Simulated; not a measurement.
# Mg_B (0) in a 80-atom cell of MgB2C2 (Pnnm)

Wanted: the geometry of Mg_B at charge 0 in MgB2C2 (Pnnm), and the states that it brings. We take a cell of 80 host atoms with 1 B taken out and 1 Mg put in.

Method: plane-wave PAW DFT, PBEsol, r2SCAN and LDA; relaxation and single points of a defect supercell.

This is a report of a sequence of runs, with most program output left out.

**1. Set-up**

The cell holds 80 atoms: 17 Mg, 31 B and 32 C. Its edges and angles: a = 8.529 Å, b = 8.529 Å, c = 11.064 Å, α = 90.0°, β = 90.0°, γ = 65.6°. It derives from MgB2C2 (space group Pnnm). Nearest the centre at fractional (0.423, 0.807, 0.500): Mg49 at 0.00 Å, C59 at 1.57 Å, C54 at 1.59 Å, C34 at 1.59 Å, Mg44 at 2.42 Å, Mg22 at 2.44 Å, Mg42 at 2.44 Å, B28 at 2.71 Å.

As a file:

The host's dielectric constants go in as inputs: (10.49, 6.47, 9.37) for the electrons alone, (15.98, 10.31, 13.23) with the ions, computed on the host (DFPT, PBEsol).

The cell's shortest repeat is 8.5 Å.

The total moment is held at 1 μB.

**2. Relaxing the atoms, PBEsol**

The atoms start from small random displacements, which break the site symmetry. Forces are taken at the zone centre alone. The electron count is odd, so at least one spin is unpaired; this run locks the moment at 1 μB.

The input, q0_M1.relax/input.yaml:

```yaml
crystal:
  lattice:
    - [4.61704896, 7.1710112, 0.0]
    - [-4.61704896, 7.1710112, 0.0]
    - [0.0, 0.0, 2.76589616]
  atoms:
    - { symbol: Mg, position: [0.0, 0.5, 0.5] }
    - { symbol: Mg, position: [0.5, 0.0, 0.5] }
    - { symbol: Mg, position: [0.0, 0.0, 0.0] }
    - { symbol: Mg, position: [0.5, 0.5, 0.0] }
    - { symbol: B, position: [0.30686491, 0.42274145, 0.5] }
    - { symbol: B, position: [0.80686491, 0.92274145, 0.5] }
    - { symbol: B, position: [0.19313509, 0.07725855, 0.5] }
    - { symbol: B, position: [0.69313509, 0.57725855, 0.5] }
    - { symbol: B, position: [0.42274145, 0.80686491, 0.0] }
    - { symbol: B, position: [0.92274145, 0.30686491, 0.0] }
    - { symbol: B, position: [0.07725855, 0.69313509, 0.0] }
    - { symbol: B, position: [0.57725855, 0.19313509, 0.0] }
    - { symbol: C, position: [0.00257364, 0.21824658, 0.5] }
    - { symbol: C, position: [0.50257364, 0.71824658, 0.5] }
    - { symbol: C, position: [0.49742636, 0.28175342, 0.5] }
    - { symbol: C, position: [0.99742636, 0.78175342, 0.5] }
    - { symbol: C, position: [0.21824658, 0.50257364, 0.0] }
    - { symbol: C, position: [0.71824658, 0.00257364, 0.0] }
    - { symbol: C, position: [0.28175342, 0.99742636, 0.0] }
    - { symbol: C, position: [0.78175342, 0.49742636, 0.0] }
  supercell: [1, 1, 4]
  defects: [{ substitution: { at: 48, symbol: Mg } }]
basis:
  ecutwfc: 420
  xc_grid: 2
hamiltonian:
  xc: pbesol
kpoints:
  mp_grid: { grid: [1, 1, 1] }
magnetization:
  spin_polarized: true
  initial_magnetization: 1
  spin_locking: { lock_magnetization: hard }
scf:
  occupations: { method: fixed }
  max_iter: 100
output:
  forces: true
  charged_corrections:
    epsilon: [10.49, 6.47, 9.37]
    static_epsilon: [15.98, 10.31, 13.23]
relax:
  f_tol: 0.02
  max_steps: 80
  random_displacement: { seed: 1511 }
checkpoint:
  write: "../q0_M1.relax.run"
  compress: false
  write_wavefunctions: true
  write_every: 100000
```

Started as:

```console
$ dft run input.yaml --threads 4 --pin off --max-ram 6594MiB --backend cpu --events-out ev --progress --plain --runs-dir out
```

Wall time 69 s (4 threads of Arm Neoverse V2, shared host); peak memory 1.4 GiB.

The steps of the relaxation:

```tsv
step	energy less that of the first step (eV)	largest force component (eV/Å)
1	0.0000	18.8383
2	-9.6784	9.1452
3	-13.4703	3.0827
4	-14.3450	1.8102
5	-14.8018	1.5111
6	-15.2357	0.6883
7	-15.5003	0.2738
8	-15.5508	0.0747
9	-15.5528	0.0264
10	-15.5530	0.0076
```

The atoms that moved most (Å, from the sites as typed, ahead of the random displacement, the mean shift of all atoms taken out):

```tsv
atom	dx	dy	dz	length
Mg49	-0.476	-0.938	0.000	1.052
C59	-0.241	0.391	0.000	0.459
Mg43	-0.375	-0.066	0.000	0.380
Mg44	0.326	0.089	0.000	0.338
Mg42	0.124	-0.146	-0.050	0.198
Mg22	0.123	-0.146	0.050	0.198
C54	0.086	-0.122	0.120	0.192
C34	0.086	-0.122	-0.120	0.192
```

The largest force component ends at 0.0076 eV/Å, within the tolerance of 0.02 eV/Å. The energy fell by 15.55 eV, counted from the randomly displaced start.

Neighbours of Mg49 at the end:

```tsv
atom	distance (Å)
C59	2.124
C54	2.150
C34	2.150
B51	2.408
Mg44	2.649
B47	2.706
B27	2.706
C57	2.779
```

**3. Single point**

The relaxed structure is kept and the sampling changed to a 2×2×2 shifted mesh. This run also reports how far each state near the gap is spread, and the spin density at the nuclei.

The sampling is now a 2×2×2 shifted mesh.

The input, q0_M1.point/input.yaml:

```yaml
crystal:
  checkpoint: "../q0_M1.relax.run"
  host: checkpoint
basis:
  ecutwfc: 420
  xc_grid: 2
hamiltonian:
  xc: pbesol
kpoints:
  mp_grid: { grid: [2, 2, 2], shift: [0.5, 0.5, 0.5] }
magnetization:
  spin_polarized: true
  initial_magnetization: 1
  spin_locking: { lock_magnetization: hard }
scf:
  occupations: { method: fermi_dirac, width: 0.01 }
  max_iter: 100
output:
  forces: true
  eigenvalues: true
  charged_corrections:
    epsilon: [10.49, 6.47, 9.37]
    static_epsilon: [15.98, 10.31, 13.23]
    defect_position: [0.423087, 0.806538, 0.5]
  eigenstates: { localisation: true }
  populations: true
  efg: {}
  band_densities: [{ bands: [v1, v1] }, { bands: [c1, c1] }]
  write_density: true
  write_potential: true
  volumetric_format: npy
  elf: true
checkpoint:
  read: "../q0_M1.relax.run"
  write: "../q0_M1.point.run"
  compress: false
  write_wavefunctions: false
  write_every: 100000
```

Run time: 2.2 min. Hardware: 4 threads; peak memory 4.1 GiB.

Under PBEsol at a 2×2×2 shifted mesh the largest force component on this structure is 0.28 eV/Å, so it isn't at rest in these settings.

From eigenstates.tsv, first k-point; energies on the run's zero. The participation number counts the atoms that a state is spread over, of 80; bands count from 0.

```tsv
spin	band	energy (eV)	occupation	participation	largest share on	share
down	189	7.385	1.00	42.0	C20	0.06
down	190	7.448	1.00	54.4	C59	0.04
down	191	7.463	1.00	41.5	C59	0.08
down	192	7.667	1.00	32.2	C37	0.04
down	193	7.736	1.00	36.8	C59	0.11
down	194	8.285	1.00	23.2	C59	0.17
down	195	8.827	0.00	10.5	C54	0.20
down	196	9.564	0.00	54.9	B51	0.04
down	197	9.799	0.00	47.2	B71	0.06
down	198	9.944	0.00	49.7	B11	0.05
down	199	10.001	0.00	47.6	B6	0.07
up	190	7.398	1.00	57.4	C73	0.04
up	191	7.444	1.00	37.5	C59	0.10
up	192	7.663	1.00	36.9	C17	0.04
up	193	7.678	1.00	33.3	C59	0.13
up	194	8.199	1.00	28.3	C59	0.15
up	195	8.437	1.00	12.4	C54	0.18
up	196	9.556	0.00	55.0	B51	0.04
up	197	9.788	0.00	47.7	B51	0.05
up	198	9.932	0.00	49.6	B11	0.05
up	199	9.984	0.00	47.6	B6	0.07
up	200	10.078	0.00	46.7	B65	0.06
```

Under PBEsol at the first k-point of a 2×2×2 shifted mesh, the highest filled state is spin up, spread over 12 of 80 atoms, and the lowest empty one, 0.39 eV above it, is spin down, spread over 10 of 80 atoms.

Valence electrons by atom (Löwdin), nearest atoms first, with the excess over far atoms of the same element, which can also hold differences between inequivalent host sites (the log counts sites from 0):

```tsv
atom	distance from the centre (Å)	electrons	excess
Mg49	1.05	8.466	0.156
C54	1.74	4.940	0.299
C34	1.75	4.940	0.299
C59	1.92	4.987	0.346
Mg42	2.27	8.355	0.045
Mg22	2.27	8.355	0.045
Mg44	2.62	8.353	0.043
B48	2.70	3.154	0.010
```

The largest moments in the atoms' spheres: C34 0.13, C54 0.13, C14 0.03, C74 0.03, C40 0.02, C80 0.02 μB.

Isotropic hyperfine couplings from the contact spin densities (Fermi contact term with core polarisation, no dipolar part), the largest:

```tsv
atom	isotope	distance from the centre (Å)	contact spin density (e/Å³)	A (MHz)
C34	13C	1.75	0.279	46.5
C54	13C	1.74	0.279	46.4
C14	13C	4.25	0.0754	12.6
C74	13C	4.24	0.0752	12.5
C40	13C	4.18	0.0639	10.6
C80	13C	4.17	0.0636	10.6
B28	11B	2.70	-0.0343	-7.3
B48	11B	2.70	-0.0342	-7.3
Mg49	25Mg	1.05	-0.139	5.7
B69	11B	2.78	0.0163	3.5
```

Spin density in the ab plane at fractional z = 0.500, through the centre, with atoms of Mg and B and C within 0.45 Å of it.

Values in units of 1e-2 e/Å³, 13 rows by 16 columns, each cell a mean:
```
 0.0  0.0  0.0  0.0  0.3  0.8  0.5  0.1  0.0  0.0  0.0  0.0  0.0  0.0  0.0  0.0
 0.0  0.0  0.0  0.0  0.1  0.1  0.0 -0.1 -0.1 -0.1  0.0  0.0  0.0  0.0  0.0  0.0
 0.0  0.0  0.0  0.0  0.7  0.3 -0.1 -0.1 -0.1 -0.1  0.0  0.0  0.0  0.0  0.0  0.0
 0.0  0.0  0.0  0.0  0.0  0.1 -0.2 -0.1 -0.1 -0.1 -0.1  0.0  0.0  0.0  0.0  0.0
 0.0  0.0  0.0  0.0  0.0 -0.1 -0.3 -0.3 -0.2 -0.1 -0.1  0.0  0.0  0.0  0.0  0.0
 0.0  0.0  0.0 -0.1  0.0  0.0 -0.1 -0.2 -0.2 -0.1  0.0  0.0  0.4  0.1  0.0  0.0
 0.0  0.0  0.0  0.0 -0.1  0.0  0.0  0.0  0.0  0.0  0.0  0.0  0.7  0.3  0.0  0.0
 0.0  0.0  0.0  0.0  0.0  0.0  0.0  0.0  0.0  0.0  0.0  0.0  0.0  0.0 -0.1 -0.1
 0.0  0.0  0.0  0.0  0.0  0.0  0.0  0.0  0.0  0.0  0.0  0.0  0.0 -0.1 -0.1 -0.1
 0.0  0.0  0.0  0.0  0.0  0.0  0.0  0.0  0.0  0.0  0.0  0.0  0.0  0.0  0.0 -0.1
 0.0  0.0  0.1  0.2  0.1  0.0  0.0  0.0  0.0  0.0  0.0  0.0  0.0  0.0  0.0  0.0
 0.0  0.0  0.1  0.8  0.9  0.1  0.0  0.0  0.0  0.0  0.0  0.0  0.0  0.0  0.0  0.0
 0.0  0.0  0.0  0.1  0.9  1.6  0.5  0.1  0.0  0.0  0.0  0.0  0.0  0.0  0.0  0.0
```
Columns run along a (8.5 Å), rows up along b (8.5 Å). Atoms in or near the plane, at fractional coordinates: Mg at (0.95, 0.04), Mg at (0.54, 0.47), Mg at (0.31, 0.79), B at (0.92, 0.32), B at (0.08, 0.70), B at (0.58, 0.18), C at (0.23, 0.51), C at (0.72, 0.99), C at (0.28, 0.05), C at (0.79, 0.51).

ELF in the ab plane at fractional z = 0.500, through the centre, with atoms of Mg and B and C within 0.45 Å of it. It is the smooth field of the valence electrons, not physical close to the nuclei.

Values, 13 rows by 16 columns, each cell a mean:
```
0.19 0.07 0.33 0.50 0.59 0.75 0.85 0.68 0.28 0.47 0.71 0.42 0.53 0.57 0.13 0.19
0.17 0.23 0.17 0.11 0.26 0.25 0.32 0.32 0.18 0.15 0.41 0.58 0.57 0.32 0.08 0.08
0.40 0.43 0.35 0.15 0.34 0.32 0.15 0.14 0.12 0.05 0.05 0.11 0.14 0.06 0.06 0.23
0.21 0.07 0.36 0.34 0.18 0.28 0.14 0.19 0.15 0.05 0.04 0.07 0.07 0.03 0.08 0.32
0.37 0.39 0.72 0.77 0.47 0.16 0.14 0.23 0.14 0.06 0.17 0.45 0.53 0.38 0.16 0.23
0.42 0.76 0.85 0.59 0.63 0.49 0.13 0.11 0.18 0.08 0.36 0.65 0.49 0.66 0.59 0.27
0.27 0.55 0.70 0.28 0.41 0.63 0.21 0.22 0.32 0.31 0.24 0.65 0.31 0.52 0.79 0.54
0.29 0.21 0.47 0.61 0.63 0.48 0.14 0.06 0.24 0.33 0.12 0.45 0.76 0.88 0.81 0.61
0.32 0.11 0.07 0.17 0.22 0.12 0.05 0.13 0.24 0.21 0.10 0.15 0.45 0.51 0.16 0.15
0.34 0.11 0.05 0.10 0.06 0.03 0.08 0.30 0.38 0.37 0.35 0.15 0.13 0.33 0.32 0.31
0.20 0.07 0.20 0.55 0.53 0.28 0.10 0.25 0.17 0.04 0.34 0.42 0.17 0.11 0.23 0.32
0.09 0.07 0.36 0.66 0.45 0.64 0.52 0.23 0.40 0.66 0.86 0.78 0.56 0.10 0.27 0.25
0.31 0.09 0.41 0.63 0.27 0.58 0.87 0.54 0.34 0.73 0.75 0.36 0.61 0.38 0.28 0.29
```
Columns run along a (8.5 Å), rows up along b (8.5 Å). Atoms in or near the plane, at fractional coordinates: Mg at (0.95, 0.04), Mg at (0.54, 0.47), Mg at (0.31, 0.79), B at (0.92, 0.32), B at (0.08, 0.70), B at (0.58, 0.18), C at (0.23, 0.51), C at (0.72, 0.99), C at (0.28, 0.05), C at (0.79, 0.51).

Valence density in the ab plane at fractional z = 0.500, through the centre, with atoms of Mg and B and C within 0.45 Å of it. It is the smooth field of the valence electrons, not physical close to the nuclei.

Values in e/Å³, 13 rows by 16 columns, each cell a mean:
```
 1  0  0  0  1  1  0  0  0  0  1  1  1  1  0  2
 0  0  0  0  3  1  0  0  0  0  0  0  0  0  0  0
 0  0  0  1 13 16  1  0  0  0  0  0  0  0  0  0
 1  0  0  0  1  4  1  0  0  0  0  0  0  0  0  0
 0  1  1  1  0  0  0  0  0  0  0  0  0  0  0  0
 0  0  1  2  1  0  0  0  1  0  0  1  1  1  0  0
 0  0  1  1  1  1  0  2 17  9  0  1  2  2  1  0
 0  0  0  0  1  0  0  0  4  6  0  0  1  1  1  0
 0  0  0  0  0  0  0  0  0  0  0  0  0  0  1  0
 0  0  0  0  0  0  0  0  1  0  0  0  0  0  0  1
 0  0  0  0  0  0  0  0  0  0  0  0  0  0  0  0
 0  0  0  1  1  1  0  0  0  1  1  1  0  0  3  5
 4  0  0  1  2  2  1  0  0  0  1  2  1  0  5 21
```
Columns run along a (8.5 Å), rows up along b (8.5 Å). Atoms in or near the plane, at fractional coordinates: Mg at (0.95, 0.04), Mg at (0.54, 0.47), Mg at (0.31, 0.79), B at (0.92, 0.32), B at (0.08, 0.70), B at (0.58, 0.18), C at (0.23, 0.51), C at (0.72, 0.99), C at (0.28, 0.05), C at (0.79, 0.51).

**4. Single point on the relaxed structure, r2SCAN**

r2SCAN on the same structure is run to see how far the result rests on the functional, though not on the errors that semilocal functionals share; the sampling changes too, to the zone centre alone, so differences hold both changes. This run also reports how far each state near the gap is spread, and the spin density at the nuclei.

The sampling is now the zone centre alone.

q0_M1.r2scan/input.yaml, as its differences from q0_M1.point/input.yaml of step 3:

```diff
@@ -4,8 +4,8 @@
 basis:
-  ecutwfc: 420
+  ecutwfc: 500
   xc_grid: 2
 hamiltonian:
-  xc: pbesol
+  xc: r2scan
 kpoints:
-  mp_grid: { grid: [2, 2, 2], shift: [0.5, 0.5, 0.5] }
+  mp_grid: { grid: [1, 1, 1] }
 magnetization:
@@ -31,6 +31,4 @@
   volumetric_format: npy
-  elf: true
 checkpoint:
-  read: "../q0_M1.relax.run"
-  write: "../q0_M1.point.run"
+  write: "../q0_M1.r2scan.run"
   compress: false
```

The job ended after 46 s (4 threads; peak memory 1.9 GiB).

Under r2SCAN at the zone centre alone the largest force component on this structure is 0.15 eV/Å, so it isn't at rest in these settings.

Under r2SCAN at the zone centre alone, the highest filled state is spin up, spread over 14 of 80 atoms, and the lowest empty one, 0.70 eV above it, is spin down, spread over 12 of 80 atoms.

The largest moments in the atoms' spheres: C34 0.14, C54 0.14, C14 0.04, C74 0.04, C40 0.02, C80 0.02 μB.

Isotropic hyperfine couplings from the contact spin densities (Fermi contact term with core polarisation, no dipolar part), the largest:

```tsv
atom	isotope	distance from the centre (Å)	contact spin density (e/Å³)	A (MHz)
C34	13C	1.75	0.421	70.1
C54	13C	1.74	0.420	70.0
B28	11B	2.70	-0.0745	-15.8
B48	11B	2.70	-0.0745	-15.8
C14	13C	4.25	0.0814	13.6
```

Spin density in the ab plane at fractional z = 0.500, through the centre, with atoms of Mg and B and C within 0.45 Å of it.

Ten even steps from '_' (-1.18 × 1e-2 e/Å³) to '@' (1.45 × 1e-2 e/Å³), each cell a mean:
```
==============++++==============================
================================================
==================--------======================
============++**==----------====================
============**##++--::::----====================
==============**++--....::----==================
==================::____..----==================
==============----..____..::--==================
================--::____..::--==================
==================--::..::::--==================
====================--------========++++========
============--======================##@@++======
==========================--==========**++======
================================================
======================================----------
======================================------==--
========================================--======
==============================================--
================================================
==============================--================
==========++====================================
==========++**==================================
============****================================
==============**++==============================
```
Columns run along a (8.5 Å), rows up along b (8.5 Å). Atoms in or near the plane, at fractional coordinates: Mg at (0.95, 0.04), Mg at (0.54, 0.47), Mg at (0.31, 0.79), B at (0.92, 0.32), B at (0.08, 0.70), B at (0.58, 0.18), C at (0.23, 0.51), C at (0.72, 0.99), C at (0.28, 0.05), C at (0.79, 0.51).

**5. Single point, LDA**

LDA on the same structure is run to see how far the result rests on the functional, though not on the errors that semilocal functionals share.

The input, q0_M1.lda/input.yaml:

```yaml
crystal:
  checkpoint: "../q0_M1.relax.run"
  host: checkpoint
basis:
  ecutwfc: 420
  xc_grid: 2
hamiltonian:
  xc: lda
kpoints:
  mp_grid: { grid: [1, 1, 1] }
magnetization:
  spin_polarized: true
  initial_magnetization: 1
  spin_locking: { lock_magnetization: hard }
scf:
  occupations: { method: fermi_dirac, width: 0.01 }
  max_iter: 100
output:
  forces: true
  eigenvalues: true
  charged_corrections:
    epsilon: [10.49, 6.47, 9.37]
    static_epsilon: [15.98, 10.31, 13.23]
    defect_position: [0.423087, 0.806538, 0.5]
checkpoint:
  write: "../q0_M1.lda.run"
  compress: false
  write_wavefunctions: false
  write_every: 100000
```

Elapsed: 12 s, on 4 threads; peak memory 1.3 GiB; 48 s of CPU time.

Under LDA at the zone centre alone the largest force component on this structure is 0.14 eV/Å, so it isn't at rest in these settings. Filled and empty levels lie 0.30 eV apart, against 0.36 eV under PBEsol at the same k-points.

The largest moments in the atoms' spheres: C34 0.12, C54 0.12, C14 0.04, C74 0.04, C60 0.02, C40 0.02 μB.

From the caveats of place-levels on the PBEsol run of this state at a 2×2×2 shifted mesh, each cut to its opening words:

- charge 0 (1 μB): its sublattices stand up to 0.0606 Å off the host's, which by the two runs' forces adds about +0.08 eV to its energy against the host's, and moves the band [...]
- charge 0 (1 μB): its displacements don't fall off away from the defect: farther atoms stand 0.039 Å off the host's places

**6. Summary of results**

- charge: 0
- total moment: 1.00 μB, locked in the input
- energy gained in the first finished relaxation of this state as set up: 15.55 eV, from the randomly displaced start
- largest displacement from the ideal sites (PBEsol): 1.05 Å
- neighbours of Mg49 (PBEsol): C 2.12, C 2.15, C 2.15, B 2.41, Mg 2.65, B 2.71, B 2.71 Å
- move of Mg49 off its site: 1.05 Å
- highest filled state at the first k-point (PBEsol, 2×2×2 shifted mesh): spin up, spread over 12 of 80 atoms
- lowest empty state at the first k-point (PBEsol, 2×2×2 shifted mesh): 0.39 eV above it, spin down, spread over 10 of 80 atoms
- highest filled state at the first k-point (r2SCAN, zone centre alone): spin up, spread over 14 of 80 atoms
- lowest empty state at the first k-point (r2SCAN, zone centre alone): 0.70 eV above it, spin down, spread over 12 of 80 atoms
- largest contact hyperfine coupling (r2SCAN, zone centre alone): 70 MHz (13C, C34)

**Reading.** At charge 0 the cell relaxes by 15.55 eV from its start (a figure that depends in part on that start) in its first finished relaxation; after the last one (PBEsol) atoms stand up to 1.05 Å from the ideal sites; at the first k-point (PBEsol, 2×2×2 shifted mesh) the highest filled state is spread over 12 of 80 atoms and the lowest empty one lies 0.39 eV above it. place-levels (PBEsol) holds charge 0 at 1 μB, and puts (0/−1) at 0.69 eV above the valence top, with a gap of 1.27 eV. The energy fell by 15.553 eV from the randomly displaced start; against the sites as typed, Mg49 ends farthest off, by 1.05 Å, once the mean shift is taken out. Mg49 ends 1.05 Å from where it was put, so the defect's name tells the start alone. Under PBEsol at a 2×2×2 shifted mesh the largest force component on this structure is 0.28 eV/Å, so it isn't at rest in these settings. Under r2SCAN at the zone centre alone the largest force component on this structure is 0.15 eV/Å, so it isn't at rest in these settings. What this leaves open (PBEsol results): the images are only 8.5 Å apart; PBEsol makes the gap too small and tends to spread out bound carriers; force components of up to 0.28 eV/Å remain in a run at the final settings.

[Logs are printed without paths, hosts, clocks, repeated set-up lines and the standing remarks that a program may print on its own settings, such as how far it seeks lower states.]

[Hosts, paths, dates, database ids (printed as entryN), source tags and the programs' standing remarks are cut or masked in the printed files.]

[A defect's name tells the site on which it was built; relaxed atoms can leave that site.]

[For some hosts the program warned that the k-mesh of the response run may be too coarse for force constants and the static dielectric constant; such warnings are not shown here.]
